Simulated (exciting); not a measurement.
The F K edge of atom 5 in SrClF, space group P4/nmm, with 4 Sr at 2.49 Å (tetrahedral, site symmetry -4m2), was computed at 2 levels: exchange and screened direct term (singlet BSE) and independent particles. Common settings: exciting, all-electron LAPW+lo, LDA, 3×3×2 shifted k points, 50 conduction bands, |G+q| up to 3 bohr⁻¹, full RPA screening with nempty = 83, Lorentzian half width 0.45 eV.

Energy from the Kohn–Sham onset, core level to the lowest empty state found on the meshes used; all runs on one relative scale:

```csv
E (eV),run 1,run 2
-4.0,0.01,0.03
-3.5,0.01,0.04
-3.0,0.01,0.05
-2.5,0.01,0.07
-2.0,0.02,0.12
-1.5,0.02,0.21
-1.0,0.02,0.49
-0.5,0.03,1.07
0.0,0.05,1.33
0.5,0.08,0.73
1.0,0.13,0.53
1.5,0.26,0.43
2.0,0.44,0.34
2.5,0.57,0.34
3.0,0.51,0.35
3.5,0.41,0.27
4.0,0.42,0.23
4.5,0.43,0.31
5.0,0.31,0.37
5.5,0.26,0.37
6.0,0.27,0.35
6.5,0.33,0.30
7.0,0.38,0.21
7.5,0.48,0.16
8.0,0.52,0.15
8.5,0.41,0.15
9.0,0.29,0.17
9.5,0.24,0.18
10.0,0.23,0.16
10.5,0.27,0.11
11.0,0.29,0.12
11.5,0.22,0.16
12.0,0.17,0.21
12.5,0.19,0.23
13.0,0.19,0.20
13.5,0.24,0.19
14.0,0.26,0.16
14.5,0.30,0.13
15.0,0.30,0.12
15.5,0.24,0.11
16.0,0.22,0.13
16.5,0.18,0.15
17.0,0.20,0.12
17.5,0.23,0.11
18.0,0.20,0.12
18.5,0.18,0.11
19.0,0.18,0.12
```

**Question.** Which run is which, and why?

Run 1: independent particles; highest local maximum in the window at 2.6 eV. Run 2: exchange and screened direct term (singlet BSE); highest local maximum in the window at -0.1 eV. The attractive direct term pulls weight down: the curves pass 0.21 at 1.4 and -1.5 eV in the order of the runs. Fine structure above the first lines is partly noise of the 18-point mesh.

Measured cost of this study's runs, whether or not they are used above (exciting, LDA, LAPW, SrClF, 6 atoms), on shared hosts:

| run | k-mesh | empty bands | hardware | runs | wall time |
| --- | --- | --- | --- | --- | --- |
| SCF | 4×4×2 | – | 4 MPI ranks of Intel Xeon at 2.50GHz (Skylake/Cascade Lake) | 2 | 87 to 93 s each |
| core-level BSE | 3×3×2 | 50 | 4 MPI ranks of Intel Xeon at 2.50GHz (Skylake/Cascade Lake) | 1 | 23 min |
| independent-particle core spectrum, from stored matrix elements | 3×3×2 | 50 | 4 threads of Intel Xeon at 2.50GHz (Skylake/Cascade Lake) | 1 | 3 s |

Each time is that of one step. Some steps read the files of earlier runs, which need not all be listed here.

[Banner, clock and machine lines of the logs are left out without a mark of their own.]

[Logs are printed without paths, hosts, clocks, repeated set-up lines and the standing remarks that a program may print on its own settings, such as how far it seeks lower states.]

[Hosts, paths, dates, database ids (printed as entryN), source tags and the programs' standing remarks are cut or masked in the printed files.]
